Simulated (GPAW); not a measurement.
## Energy-loss spectra of InAs at finite momentum

Aim: the loss function of InAs against energy and momentum transfer, as electron energy-loss or inelastic X-ray scattering sees it. The cell comes from an older database entry, whose edges can differ from later determinations, mostly by under a per cent.

Program: GPAW 26.7.0. Level of theory: DFT, RPBE, plane-wave PAW (GPAW data sets), scalar-relativistic, RPA, finite momentum transfer. Results are calculated unless marked as measured.

The database entry behind the starting cell differs from later determinations by our own check (about 0.4 % short), so it need not match the best structure at ambient conditions.

### Step 1. Set-up

Symmetry: F-43m, No. 216, cubic system. Conventional cell: a = 6.036 Å, b = 6.036 Å, c = 6.036 Å, α = 90.00°, β = 90.00°, γ = 90.00°. Nearest to In lie 4 As at 2.61 Å. Nearest to As lie 4 In at 2.61 Å. Farther neighbours are not listed.

### Step 2. Ground state

The self-consistent density comes first; it also tells whether there is a gap, which decides the occupations and the need for a Drude term.

This step: DFT, RPBE, plane-wave PAW (GPAW data sets), scalar-relativistic, ground state (GPAW 26.7.0).

Contents of gs.py:

```python
from ase import Atoms
from ase.dft.bandgap import bandgap
from gpaw import GPAW, PW, FermiDirac

atoms = Atoms(['In', 'As'],
              cell=[[0.000000000000, 3.018000000000, 3.018000000000],
                    [3.018000000000, 0.000000000000, 3.018000000000],
                    [3.018000000000, 3.018000000000, 0.000000000000]],
              scaled_positions=[[0.000000000000, 0.000000000000, 0.000000000000],
                                [0.750000000000, 0.750000000000, 0.750000000000]],
              pbc=[True, True, True])
atoms.calc = GPAW(mode=PW(400), xc='RPBE', kpts={'size': (7, 7, 7), 'gamma': True},
                  occupations=FermiDirac(0.05), maxiter=150, txt='gs.txt')
print('energy (eV)', atoms.get_potential_energy())
print('Fermi level (eV)', atoms.calc.get_fermi_level())
print('valence electrons', atoms.calc.get_number_of_electrons())
print('gap (eV)', bandgap(atoms.calc, output=None)[0])
print('direct gap (eV)', bandgap(atoms.calc, direct=True, output=None)[0])
atoms.calc.write('gs.gpw')
```

Run with:

```bash
OMP_NUM_THREADS=1 python gs.py
```

Numbers of over 12 decimals in the logs are rounded to 6 here.

The program printed:

```text
__  _  _
 | _ |_)|_||  |
 |__||  | ||/\| - 26.7.0

Versions:
  Python: 3.12.14
  ASE:    3.29.0
  Numpy:  2.5.5
  Scipy:  1.18.1
  Libxc:  7.0.0

Input parameters:
  mode=PW(ecut=400.0),
  kpts=MonkhorstPack(size=(7, 7, 7), gamma=True),
  maxiter=150,
  occupations=Occupations(name='fermi-dirac', width=0.05, fixmagmom=False),
  xc=XC(name='RPBE')

Diagonalizing LCAO Hamiltonian
Converting LCAO to pw mode

[...]
| band index |      eig [eV] | occ [0-2] |
|          0 |        -9.303 |     2.000 |
|        ... |               |           |
|          2 |        -9.303 |     2.000 |
|          3 |        -9.177 |     2.000 |
[...]
|         11 |         8.951 |     0.000 |
|         12 |         8.951 |     0.000 |

No gap
No difference between direct/indirect transitions

--- standard output ---
energy (eV) -7.041214
Fermi level (eV) 5.069296
valence electrons 18.0
gap (eV) 0.0
direct gap (eV) 0.0
[key lines of the parts left out:]
Converged in 9 steps
Free energy:      -7.041580
dipole moment: (-17.059430, -17.059430, -17.059430)  # |e|*Ang
```

Wall time 4.4 s (1 thread of Intel Xeon Platinum 8375C at 2.90GHz (Ice Lake), shared host); peak memory 0.14 GiB.

This step gave:

- energy: -7.041 eV
- Fermi energy: 5.069 eV
- electrons: 18

There are states at the Fermi level within the smearing, so the occupations stay smeared.

### Step 3. Bands for the response

At the fixed density, many empty bands are solved on the mesh of the response, since the spectrum sums over them.

This step: DFT, RPBE, plane-wave PAW (GPAW data sets), scalar-relativistic, bands at fixed density (GPAW 26.7.0).

Contents of nscf.py:

```python
from ase.dft.bandgap import bandgap
from gpaw import GPAW, FermiDirac

calc = GPAW('gs.gpw').fixed_density(kpts={'size': (16, 16, 16), 'gamma': True}, nbands=43, convergence={'bands': 37},
                                    occupations=FermiDirac(0.05), txt='nscf.txt')
print('gap (eV)', bandgap(calc, output=None)[0])
print('direct gap (eV)', bandgap(calc, direct=True, output=None)[0])
print('top band over the Fermi level (eV)', min(calc.get_eigenvalues(kpt=k)[36] for k in range(len(calc.get_ibz_k_points()))) - calc.get_fermi_level())
calc.write('full.gpw', mode='all')
```

Run with:

```bash
OMP_NUM_THREADS=1 python nscf.py
```

The program printed:

```text
Diagonalizing LCAO Hamiltonian
Converting LCAO to pw mode
convergence criteria:
- Maximum integral of absolute [eigenst]ate change: 4e-08 eV^2 / valence electron
maximum number of iterations: 150

SCF iterations
|iter     |      energy | eigst |  dens |
|iter:   1||             | +3.47 |       |
|iter:   2||             | +2.07 |       |
|iter:   3||             | +1.11 |       |
[...]
|iter:  14||             | -6.70 |       |
|iter:  15||             | -7.20 |       |
|iter:  16||             | -7.69c|       |
SCF steps: 16
  __  _  _
 | _ |_)|_||  |
 |__||  | ||/\| - 26.7.0

Versions:
  Python: 3.12.14
  ASE:    3.29.0
  Numpy:  2.5.5
  Scipy:  1.18.1
  Libxc:  7.0.0

Input parameters:
  mode=PW(ecut=400.0),
  convergence={'bands': 37},
  gpts=array([20, 20, 20]),
  kpts=MonkhorstPack(size=(16, 16, 16), gamma=True),
  maxiter=150,
  nbands=43,
  occupations=Occupations(name='fermi-dirac', width=0.05, fixmagmom=False),
  parallel={},
  xc=XC(name='RPBE')

--- standard output ---
gap (eV) 0.0
direct gap (eV) 0.0
top band over the Fermi level (eV) 30.292517
```

The job ended after 76 s (1 thread; peak memory 0.27 GiB).

### Step 4. Loss at finite momentum

At finite momentum transfer the loss function −Im 1/ε shows plasmons and single-particle transitions.

This step: DFT, RPBE, plane-wave PAW (GPAW data sets), scalar-relativistic, RPA, finite momentum transfer (GPAW 26.7.0).

Contents of eels.py:

```python
import numpy as np
from gpaw.response.df import DielectricFunction

df = DielectricFunction('full.gpw', frequencies={'type': 'nonlinear', 'domega0': 0.03, 'omega2': 8},
                        ecut=80,
                        eta=0.15,
                        nbands=37,
                        txt='df.txt')
for i, q_c in enumerate([[0.0000000000, 0.0000000000, 0.0625000000], [0.0000000000, 0.0000000000, 0.1250000000], [0.0000000000, 0.0000000000, 0.1875000000], [0.0000000000, 0.0000000000, 0.3750000000], [0.0000000000, 0.0000000000, 0.5000000000]]):
    df.get_eels_spectrum(xc='RPA', q_c=np.array(q_c), filename=f'eels_{i}.csv')
```

Run with:

```bash
OMP_NUM_THREADS=1 python eels.py
```

The program printed:

```text
Using integrator: PointIntegrator
NonLinearFrequencyDescriptor(from 0.000 to 49.462 eV, 464 points)
Nonperiodic BCs:  [False False False]
Using integrator: PointIntegrator
NonLinearFrequencyDescriptor(from 0.000 to 49.462 eV, 464 points)
Nonperiodic BCs:  [False False False]
Using integrator: PointIntegrator

Calculating chi0 body with:
    Ground state adapter containing:
    Number of spins: 1
    Number of kpoints: 4096
    Number of irreducible kpoints: 145
    Number of completely occupied states: 6
    Number of partially occupied states: 10

    Linear response parametrization:
    q_c: [0.0, 0.0, 0.0625]
    Number of frequency points: 464
    Planewave cutoff: 80.0
    Number of bands: 37
    Number of planewaves: 89
    Broadening (eta): 0.15

Integrating chi0 body.

Symmetries of q_c:
    Direct symmetries (Uq -> q): 6
    Indirect symmetries (TUq -> q): 0
In total 6 allowed symmetries.

816 groups of equivalent kpoints. 80.078125% reduction.

Integral kind: spectral function
```

Elapsed: 2 min, on 1 thread; peak memory 0.4 GiB.

Numbers from this step:

- centre of weight of the strongest loss peak in the window: 13.88 eV

The momentum lies along (0.58, 0.58, -0.58); shown as far as the bands summed reach, 30 eV. The loss function −Im 1/ε(q,E) by energy loss; read off at these points:

| energy loss (eV) | q = 0.11 Å⁻¹ | q = 0.23 Å⁻¹ | q = 0.34 Å⁻¹ | q = 0.68 Å⁻¹ | q = 0.90 Å⁻¹ |
| --- | --- | --- | --- | --- | --- |
| 0.0 | 0 | 0 | 0 | 0 | 0 |
| 1.0 | 0.0189 | 0.00682 | 0.00369 | 0.00403 | 0.00452 |
| 2.0 | 0.0296 | 0.0222 | 0.0125 | 0.00584 | 0.00555 |
| 3.0 | 0.0650 | 0.0544 | 0.0408 | 0.0148 | 0.0133 |
| 4.0 | 0.0571 | 0.0674 | 0.0778 | 0.0424 | 0.0324 |
| 5.0 | 0.106 | 0.0979 | 0.0928 | 0.0742 | 0.0706 |
| 6.0 | 0.125 | 0.117 | 0.129 | 0.114 | 0.0948 |
| 7.0 | 0.176 | 0.173 | 0.173 | 0.147 | 0.109 |
| 8.0 | 0.257 | 0.252 | 0.236 | 0.181 | 0.190 |
| 9.0 | 0.327 | 0.343 | 0.329 | 0.234 | 0.195 |
| 10.0 | 0.488 | 0.469 | 0.445 | 0.350 | 0.267 |
| 11.0 | 0.648 | 0.624 | 0.589 | 0.489 | 0.402 |
| 12.0 | 1.27 | 1.17 | 0.988 | 0.743 | 0.483 |
| 13.0 | 2.22 | 1.94 | 1.64 | 0.853 | 0.499 |
| 14.0 | 2.28 | 2.20 | 2.10 | 1.13 | 0.648 |
| 14.2 | 2.42 | 2.28 | 2.13 | 1.14 | 0.686 |
| 14.5 | 2.32 | 2.41 | 2.32 | 1.24 | 0.751 |
| 14.6 | 2.30 | 2.40 | 2.31 | 1.27 | 0.777 |
| 15.0 | 2.01 | 1.96 | 1.96 | 1.35 | 0.877 |
| 15.6 | 1.37 | 1.46 | 1.55 | 1.52 | 1.02 |
| 16.0 | 1.18 | 1.26 | 1.37 | 1.46 | 1.17 |
| 17.0 | 1.12 | 1.16 | 1.24 | 1.46 | 1.17 |
| 18.0 | 0.944 | 0.956 | 0.990 | 1.30 | 1.20 |
| 19.0 | 0.808 | 0.851 | 0.902 | 1.12 | 1.13 |
| 20.0 | 0.855 | 0.868 | 0.905 | 1.03 | 1.13 |
| 21.0 | 0.660 | 0.669 | 0.685 | 0.827 | 0.996 |
| 22.0 | 0.537 | 0.541 | 0.571 | 0.711 | 0.939 |
| 23.0 | 0.466 | 0.483 | 0.505 | 0.594 | 0.755 |
| 24.0 | 0.367 | 0.374 | 0.383 | 0.471 | 0.607 |
| 25.0 | 0.350 | 0.350 | 0.353 | 0.389 | 0.465 |
| 26.0 | 0.350 | 0.337 | 0.335 | 0.356 | 0.412 |
| 27.0 | 0.393 | 0.388 | 0.387 | 0.418 | 0.466 |
| 28.0 | 0.337 | 0.336 | 0.332 | 0.344 | 0.372 |
| 29.0 | 0.325 | 0.321 | 0.313 | 0.305 | 0.326 |

The loss function −Im 1/ε(q,E) (q = 0.11 Å⁻¹) has its highest peak at 14.2 eV.

### Step 5. What came out

- centre of weight of the strongest loss peak in the window (loss at finite momentum, q = 0.11 per Å): 13.9 eV

At q = 0.11 Å⁻¹ the loss function has distinct maxima near 13.4 eV, 14.2 eV and 20.0 eV. Loss at finite momentum: the centre of weight of the main loss peak, taken over the points above half height, moves from 13.9 eV at q = 0.11 Å⁻¹ to 14.3 eV at 0.34 Å⁻¹. Heights and fine structure depend on the k-mesh and the broadening typed. The window ends at 30 eV, and stronger loss can lie above it. 

[Machine, clock and banner lines and Python warnings are left out of the logs.]

[Logs are printed without paths, hosts, clocks, repeated set-up lines and the standing remarks that a program may print on its own settings, such as how far it seeks lower states.]

[Hosts, paths, dates, database ids (printed as entryN), source tags and the programs' standing remarks are cut or masked in the printed files.]
